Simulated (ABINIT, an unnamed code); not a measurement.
# A GW run on PbS (R3m) in ABINIT, with inputs changed, part 2 of 2

A base run on PbS (R3m), then changed inputs.

ABINIT 10.8.3; LDA and many-body steps on it, plane waves. Known limits of the many-body steps: not at the basis limit; model gap, bands may invert with spin-orbit coupling; mesh may overstate the screening; no spin-orbit coupling; coarse k mesh.

So far. Step 2 (Screening, 4×4×4 mesh, 78 bands, screening to 141.5 eV): Local fields lower ε∞ by 8 %. On a Γ-centred mesh this coarse the value itself is usually too large, while a short band sum pulls it down. Step 3 (Base): The gap on the mesh goes from 0.33 eV to 0.70 eV, a correction of +0.37 eV.

## (5) Point off the mesh

Level of this step: G0W0 on LDA, plane waves, norm-conserving pseudopotentials (ABINIT).

Input file run.abi:

```
acell 3*1.0 Angstrom
rprim 
  2.112661705785 1.219745804520 3.451916251808
  -2.112661705785 1.219745804520 3.451916251808
  0.000000000000 -2.439491609106 3.451916251784
ntypat 2
znucl 82 16
natom 2
typat 1 2
xred 
  0.980565780000 0.980565780000 0.980565780000
  0.475035550000 0.475035550000 0.475035550000
pp_dirpath "pseudos"
pseudos "Pb.upf, S.upf"
ecut 32
ngkpt 4 4 4
nshiftk 1
shiftk 0 0 0
kptopt 1
chksymbreak 0
istwfk *1
occopt 1
irdwfk 1
optdriver 4
nband 78
gwcalctyp 0
ecutsigx 32
symsigma 1
nkptgw 1
kptgw 
  0.137 0.291 0
bdgw 
  14 15
ecuteps 5.2
irdscr 1
ppmodel 1
indata_prefix "in"
outdata_prefix "out"
tmpdata_prefix "tmp"
```

Run with:

```console
$ OMP_NUM_THREADS=1 mpirun -n 4 abinit run.abi > log
```

What it wrote:

```text
.Version 10.8.3 of ABINIT. v10.8.2 released Aug 2026.

 Symmetries : space group R3 m (#160); Bravais hR (rhombohedral)
================================================================================
 Values of the parameters that define the memory need of the present run
     intxc =       0    ionmov =       0      iscf =       7    lmnmax =       6
     lnmax =       6     mgfft =      45  mpssoang =       3    mqgrid =    3001
     natom =       2  nloc_mem =       1    nspden =       1   nspinor =       1
    nsppol =       1      nsym =       6    n1xccc =    2501    ntypat =       2
    occopt =       1   xclevel =       1
-    mband =          78        mffmem =           1         mkmem =           4
       mpw =        3138          nfft =       91125          nkpt =          13
================================================================================
  Rough estimation (10% accuracy) of disk space for files :
================================================================================

--------------------------------------------------------------------------------
------------- Echo of variables that govern the present computation ------------
--------------------------------------------------------------------------------
 -outvars: echo values of preprocessed input variables --------
            acell      1.8897261259E+00  1.8897261259E+00  1.8897261259E+00 Bohr

             bdgw          14      15
      chksymbreak           0
             ecut      3.20000000E+01 Hartree
          ecuteps      5.20000000E+00 Hartree
         ecutsigx      3.20000000E+01 Hartree
          ecutwfn      3.20000000E+01 Hartree
-          fftalg         312
           irdscr           1
           irdwfk           1

              ixc       -1012
[...]
- Pb Generated using ONCVPSP code by D. R. Hamann
- 82.00000  22.00000  180309                  znucl, zion, pspdat
12 -1012 2 -1 1638                            pspcod,pspxc,lmax,lloc,mmax
     nproj     2     2     2
  pspatm : epsatm=   27.30978712
         --- l  ekb(1:nproj) -->
[...]
pspatm: atomic psp has been read  and splines computed

- S Generated using ONCVPSP code by D. R. Hamann
- 16.00000   6.00000  180309                  znucl, zion, pspdat
12 -1012 2 -1 1132                            pspcod,pspxc,lmax,lloc,mmax
     nproj     2     2     2
  pspatm : epsatm=    8.64647033
         --- l  ekb(1:nproj) -->
[...]
1    3.264508    0.889325
             2   -2.858321   -0.603195
 pspatm: atomic psp has been read  and splines computed

   1.00677521E+03                                ecore*ucvol(ha*bohr**3)
--------------------------------------------------------------------------------

 ==== K-mesh for the wavefunctions ====
 Number of points in the irreducible wedge :    13
 Reduced coordinates and weights :

     1)     0.00000000E+00  0.00000000E+00  0.00000000E+00       0.01563
     2)     2.50000000E-01  0.00000000E+00  0.00000000E+00       0.09375
     3)     5.00000000E-01  0.00000000E+00  0.00000000E+00       0.04688
[...]
12)    -2.50000000E-01  5.00000000E-01  2.50000000E-01       0.09375
    13)     5.00000000E-01  5.00000000E-01  5.00000000E-01       0.01563

 Together with  6 symmetry operations and time-reversal symmetry
 yields    64 points in the full Brillouin Zone.

--- !ERROR
message: |
    k-point [ 1.3700E-01,  2.9100E-01,  0.0000E+00]  not in the list of k points treated in the preparatory SCF run.
     Change kptgw, or shiftk of previous run.

--- !ERROR
message: |
    k-point [ 1.3700E-01,  2.9100E-01,  0.0000E+00]  not in the list of k points treated in the preparatory SCF run.
     Change kptgw, or shiftk of previous run.

--- from the log ---
k-point [ 1.3700E-01,  2.9100E-01,  0.0000E+00]  not in the list of k points treated in the preparatory SCF run.
     Change kptgw, or shiftk of previous run.
```

The run stopped with an error.

The program's words: k-point [ 1.3700E-01,  2.9100E-01,  0.0000E+00]  not in the list of k points treated in the preparatory SCF run. Change kptgw, or shiftk of previous run.

The fault put into this input: point off the mesh.

## (6) The runs together

| run | mesh | bands | screening cutoff (eV) | DFT gap (eV) | gap on the mesh (eV) | direct (eV) | ε∞ used |
| --- | --- | --- | --- | --- | --- | --- | --- |
| base | 4×4×4 | 78 | 141.5 | 0.328 | 0.698 | 0.698 | 71.22 |
| scissors in G | 4×4×4 | 78 | 141.5 | 0.328 | 0.741 | 0.741 | 71.22 |

## (7) Results

```json
{"base": "0.698 eV", "scissors in G": "0.741 eV", "known limits": "not at the basis limit; model gap, bands may invert with spin-orbit coupling; mesh may overstate the screening; no spin-orbit coupling; coarse k mesh"}
```

Scissors in G: +0.043 eV against base (keys changed: mbpt_sciss). Bands and cutoff are finite, so the gap is not at the basis limit. The miss can reach some tenths of an eV and take either sign; the mesh is an error of its own. In the G0W0 runs levels were corrected at 2 k points alone, so a gap called «on the mesh» is the least over those, and an edge elsewhere would be missed. The 4×4×4 mesh is coarse for this cell, which bears on the long-range parts of exchange and screening. Where an edge is built on 6p states of lead, bismuth or thallium, scalar-relativistic gaps usually stand too wide, by a few tenths to over one eV. With atoms this heavy and so narrow a gap, spin-orbit coupling can invert the bands. These scalar-relativistic gaps are then model values, not to be set against experiment, and a spin-orbit change taken from DFT can't simply be added. For the LDA start: The RPA ε∞ on this mesh reaches over 25; with a narrow direct gap a coarse mesh can overstate it, and the correction is then too small.

[Paths, hosts, dates, memory and timing lines, banners, echoed tables and standing remarks are left out of the program output.]

[Logs are printed without paths, hosts, clocks, repeated set-up lines and the standing remarks that a program may print on its own settings, such as how far it seeks lower states.]

[Runs of the session that timed out or met a known fault of the program may be left out.]

[Hosts, paths, dates, database ids (printed as entryN), source tags and the programs' standing remarks are cut or masked in the printed files.]

[G0W0 gaps are taken among the corrected bands and points alone; a level outside them can change the order at an edge.]

[Where the unnamed code stands beside ABINIT at settings called matched, ABINIT's density can come from a denser mesh and the files from another edition; pairs whose starting gaps differed by over 0.03 eV were left out, so agreement reads better than it is.]
